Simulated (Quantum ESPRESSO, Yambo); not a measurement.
# A GW chain in Yambo: CuCl (Nantokite), part 3 of 3

Wanted: ground state, empty states, screening and self-energy for CuCl (Nantokite).

Quantum ESPRESSO 7.5 and Yambo 5.3.0; PBE and many-body steps on it, plane waves. Known limits of the many-body steps: not at the basis limit; d shell near the gap, gap tends to lie low; coarse k mesh.

So far. Step 3 (Bands along the symmetry lines): The gap is 0.533 eV, as in the run before at this level. Step 4 (Empty states on the mesh, 6×6×6 mesh, 177 bands): On this mesh the gap is 0.533 eV.

The database entry behind the starting cell differs from later determinations by our own check (0.1 to 0.3 % short, probably kX units), so it need not match the best structure at ambient conditions.

In doubt: a PseudoDojo file used here is known to give poor structures and forces, which bears on pressures, cells, forces and phonons.

### 6. Screening and self-energy, 6×6×6 mesh, 177 bands, screening to 210.9 eV

G0W0 replaces the xc potential by the self-energy, built once from these orbitals. Only a window of levels is corrected, while the sums run over the empty bands that the input names.

This step: G0W0 on PBE, plane waves, norm-conserving pseudopotentials.

The input, gw1.in:

```
HF_and_locXC
gw0
dyson
ppa
em1d
rim_cut
RandQpts= 1000000
RandGvec= 1 RL
EXXRLvcs= 84 Ry
VXCRLvcs= 336 Ry
Chimod= "HARTREE"
% BndsRnXp
 1 | 177 |
%
NGsBlkXp= 15.5 Ry
% LongDrXp
 1 | 1 | 1 |
%
% GbndRnge
 1 | 177 |
%
DysSolver= "n"
ExtendOut
PPAPntXp= 27.21138 eV
% QPkrange
 1 | 1 | 12 | 15 |
%
```

On the command line:

```console
$ OMP_NUM_THREADS=1 mpirun -n 4 yambo -F gw1.in -J gw1 -C gw1 > gw1.log
```

The program printed:

```text
 Yambo, version 5.3.0

 [02] CORE Variables Setup
 =========================

  [... cell, symmetries and grids as in the set-up ...]

  [02.05] Energies & Occupations
  ==============================

  [X] === General ===
  [X] Electronic Temperature                        :  0.000000  0.000000 [eV K]
  [X] Bosonic    Temperature                        :  0.000000  0.000000 [eV K]
  [X] Finite Temperature mode                       : no
  [X] El. density                                   :  0.65838E+24 [cm-3]
  [X] Fermi Level                                   :  7.622151 [eV]

  [X] === Gaps and Widths ===
  [X] Conduction Band Min                           :  0.533284 [eV]
  [X] Valence Band Max                              :  0.000000 [eV]
  [X] Filled Bands                                  :  13
  [X] Empty Bands                                   :   14  177
  [X] Direct Gap                                    :  0.533284 [eV]
  [X] Direct Gap localized at k                     :  1
  [X] Indirect Gap                                  :  0.533284 [eV]
  [X] Indirect Gap between kpts                     :  1  1
  [X] Last valence band width                       :  1.105528 [eV]
  [X] 1st conduction band width                     :  4.166301 [eV]

 [03] Transferred momenta grid and indexing
 ==========================================

 IBZ Q-points                                      :  16
 BZ  Q-points                                      :  216

 K/Q-points units:
 rlu = crystal or reduced units; cc = cartesian coordinates; iku = interal k-units

 Q [ 1]         [rlu]:  0.000000  0.000000  0.000000
 Q [ 2]         [rlu]: -0.24530E-16 -0.24530E-16  0.16667
 Q [ 3]         [rlu]: -0.49061E-16 -0.49061E-16  0.33333
 Q [ 4]         [rlu]:  0.18080E-16  0.18080E-16 -0.50000
 Q [ 5]         [rlu]: -0.31774E-17  0.16667      0.16667
 Q [ 6]         [rlu]: -0.19677E-17  0.16667      0.33333
 Q [ 7]         [rlu]: -0.31691E-16  0.16667      0.50000
 Q [ 8]         [rlu]:  0.76942E-17  0.16667     -0.33333
 Q [ 9]         [rlu]:  0.49061E-16  0.16667     -0.16667
 Q [10]         [rlu]: -0.63549E-17  0.33333      0.33333
     [... 4 further rows ...]
 Q [15]         [rlu]:  0.166667  0.333333 -0.333333
 Q [16]         [rlu]:  0.166667 -0.500000 -0.333333

 [04] Coloumb potential Random Integration (RIM)
 ===============================================

  [04.01] RIM initialization
  ==========================

  * Diagonal components only detected *

  8 x (sBL volume)        :  0.034473 [a.u.]
  sBZ random points       :  1000000
  Points outside the sBZ  :   7999624
  RL volume               :  0.930780 [a.u.]
  Integrated volume       :  0.930824 [a.u.]

  [04.02] RIM integrals
  =====================

  Gamma point sphere radius             :  0.059035 [a.u.]
  Points outside the sphere             :   799635
  [Int_sBZ(q=0) 1/q^2]*(Vol_sBZ)^(-1/3) =:  7.763403
                                 should be <:  7.795600

  Summary of Coulomb integrals for non-metallic bands |Q|[au] RIM/Bare

  Q [1] 0.100000E-4 0.995870 * Q [2] 0.177557 1.065611
  Q [5] 0.205025 1.063726 * Q [9] 0.289950 1.025826
  Q [6] 0.339996 1.019349 * Q [3] 0.355115 1.016899
  Q [10] 0.410051 1.013477 * Q [8] 0.446843 1.010484
  Q [14] 0.458451 1.010396 * Q [7] 0.502208 1.008635
  Q [11] 0.532672 1.007823 * Q [4] 0.532672 1.007214
  Q [12] 0.579900 1.006251 * Q [15] 0.606474 1.005663
  Q [13] 0.615076 1.005501 * Q [16] 0.648347 1.004891

 [05] Dipoles
 ============

  [05.01] Setup: observables and procedures
  =========================================

 [06] Dynamic Dielectric Matrix (PPA)
 ====================================

 [WR./gw1//ndb.pp]---------------------------------------------------------------
  Brillouin Zone Q/K grids (IBZ/BZ)                :   16  216   16  216
  RL vectors                                       :   4477 [WF]
  Coulomb cutoff potential                         : none
  Electronic Temperature                           :  0.000000 [K]
  Bosonic    Temperature                           :  0.000000 [K]
  PPA    diel. fun.  energies                      : Perdew, Burke & Ernzerhof(X)+Perdew, Burke & Ernzerhof(C)
  wavefunctions                                    : Perdew, Burke & Ernzerhof(X)+Perdew, Burke & Ernzerhof(C)
  Global Gauge                                     : length
  X matrix size                                    :  307
  X band range                                     :    1  177
  X e/h energy range                               : -1.000000 -1.000000 [eV]
  X Time ordering                                  : R
  X Hxc Kernel                                     : HARTREE
  X Drude frequency                                :  0.000000  0.000000
  X poles                                          :  100.0000 [o/o]
  RL vectors in the sum                            :   4477
  [r,Vnl] included                                 : yes
  Field direction                                  :  0.577350E-5  0.577350E-5  0.577350E-5
  BZ energy Double Grid                            : no
  BZ energy DbGd points                            : 0
  BZ Q point size factor                           : -1.000000
  X Optical Averaged directions                    : none

 [07] Local Exchange-Correlation + Non-Local Fock
 ================================================

 [VXC] Plane waves :  27725
 [EXS] Plane waves :   3527

 QP @ state[ 1 ] K range:  1  1
 QP @ state[ 1 ] b range:  12  15

 [xc] Functional : Perdew, Burke & Ernzerhof(X)+Perdew, Burke & Ernzerhof(C)
 [xc] LIBXC used to calculate xc functional
  PP Number of Atomic Species                      :  2
  NLCC RL compoments                               :  27725
  PP Number of Atomic Species                      :  2
  NLCC RL compoments                               :  27725

 [xc] E_xc :  -20.64535 [Ha]
      E_xc :  -41.29071 [Ry]

  Local XC kind (lXC) : Perdew, Burke & Ernzerhof(X)+Perdew, Burke & Ernzerhof(C)
  Non-Local XC kind (nlXC) : Hartree-Fock

  Corrections @ K [1] :  [eV]
 <12|nlXC|12> = -35.77236 -0.12697E-16 <12|lXC|12> = -28.88888  0.37763E-15
 <13|nlXC|13> = -35.77238 -0.12454E-16 <13|lXC|13> = -28.88888  0.18882E-15
 <14|nlXC|14> = -6.114149 -0.18767E-17 <14|lXC|14> = -10.30406  0.18882E-15
 <15|nlXC|15> = -6.023879 -0.14684E-17 <15|lXC|15> = -11.25173  0.000000

 [08] Dyson equation: Newton solver
 ==================================

  [08.01] G0W0 (W PPA)
  ====================

  [  GW  ] Bands range     :    1  177
  [GW/PPA] G damping       :  0.100000 [eV]

  QP @ state[ 1 ] K range:  1  1
  QP @ state[ 1 ] b range:  12  15

   Sc/G bands                                       :    1  177
   Sc/G damping                                     :  0.100000 ev
   Sc bands terminator                              : no
   Sx RL components                                 :   3527

   QP @ state[ 1 ] K range                          :  1  1
   QP @ state[ 1 ] b range                          :  12  15
   GF energies kind                                 : Perdew, Burke & Ernzerhof(X)+Perdew, Burke & Ernzerhof(C)
   GF WF`s kind                                     : Perdew, Burke & Ernzerhof(X)+Perdew, Burke & Ernzerhof(C)
   Xs energies kind                                 : Perdew, Burke & Ernzerhof(X)+Perdew, Burke & Ernzerhof(C)
   Xs WF`s kind                                     : Perdew, Burke & Ernzerhof(X)+Perdew, Burke & Ernzerhof(C)

 [11] Game Over & Game summary
```

This step gave:

```
G0W0 gap on the points computed              : 1.239 eV
starting gap on the mesh                     : 0.5333 eV
k of the valence top                         : 0, 0, 0
k of the conduction bottom                   : 0, 0, 0
least direct G0W0 gap on the computed points : 1.239 eV
Z at the valence top                         : 0.7482
Z at the conduction bottom                   : 0.8211
```

The gap on the mesh goes from 0.53 eV to 1.24 eV, a correction of +0.71 eV.

Limits: finite bands, cutoff and mesh; d shell near the gap, gap tends to lie low; coarse k mesh. v1 is the top filled band, c1 the lowest empty one. Levels before and after the correction, in eV, zero at the valence-band top of each column:

|  | conduction bottom | valence top |
| --- | --- | --- |
| Kohn-Sham | 0.53 | 0.00 |
| G0W0 | 1.24 | 0.00 |

|  | level | energy (eV) |
| --- | --- | --- |
| Kohn-Sham | Γ v2-v1 | 0.000 |
| Kohn-Sham | Γ c1 | 0.533 |
| Kohn-Sham | Γ c2 | 6.641 |
| G0W0 | Γ v2-v1 | 0.000 |
| G0W0 | Γ c1 | 1.239 |
| G0W0 | Γ c2 | 7.777 |

### 7. Where the time went

Times are wall times on the hardware named with each run, good to a factor of about two.

| step | time | memory (GiB) |
| --- | --- | --- |
| ground state | 7.8 s | 0.25 |
| bands along the symmetry lines | 6.1 s | 0.22 |
| empty states on the mesh | 29 s | 0.41 |

### 8. Results

```json
{
 "PBE gap": "0.53 eV, direct",
 "G0W0 gap on the mesh": "1.24 eV",
 "GW settings": "6×6×6 mesh, 177 bands, screening to 210.9 eV, Godby-Needs plasmon pole",
 "known limits": "not at the basis limit; d shell near the gap, gap tends to lie low; coarse k mesh"
}
```

**Reading.** G0W0 moves the gap on the mesh from 0.53 eV to 1.24 eV (+0.71 eV), with Z of 0.75 and 0.82 at the edges. Only 1 of the mesh's irreducible points was corrected, so a valley elsewhere could overtake. The dearest step here is «screening and self-energy». Bands and cutoff are finite, so the gap is not at the basis limit. The miss can reach some tenths of an eV and take either sign; the mesh is an error of its own. In the G0W0 run levels were corrected at 1 k point alone, so a gap called «on the mesh» is the least over those, and an edge elsewhere would be missed. The 6×6×6 mesh is coarse for this cell, which bears on the long-range parts of exchange and screening. A d shell, filled or nearly so, lies near the gap. One-shot GW converges very slowly in bands there, not always from below, and on a semilocal start the gap tends to come out low; starts rich in exact exchange can overshoot instead.

[Paths, hosts, dates, memory and timing lines, banners, echoed tables and standing remarks are left out of the program output.]

[Logs are printed without paths, hosts, clocks, repeated set-up lines and the standing remarks that a program may print on its own settings, such as how far it seeks lower states.]

[Runs of the session that timed out or met a known fault of the program may be left out.]

[Hosts, paths, dates, database ids (printed as entryN), source tags and the programs' standing remarks are cut or masked in the printed files.]
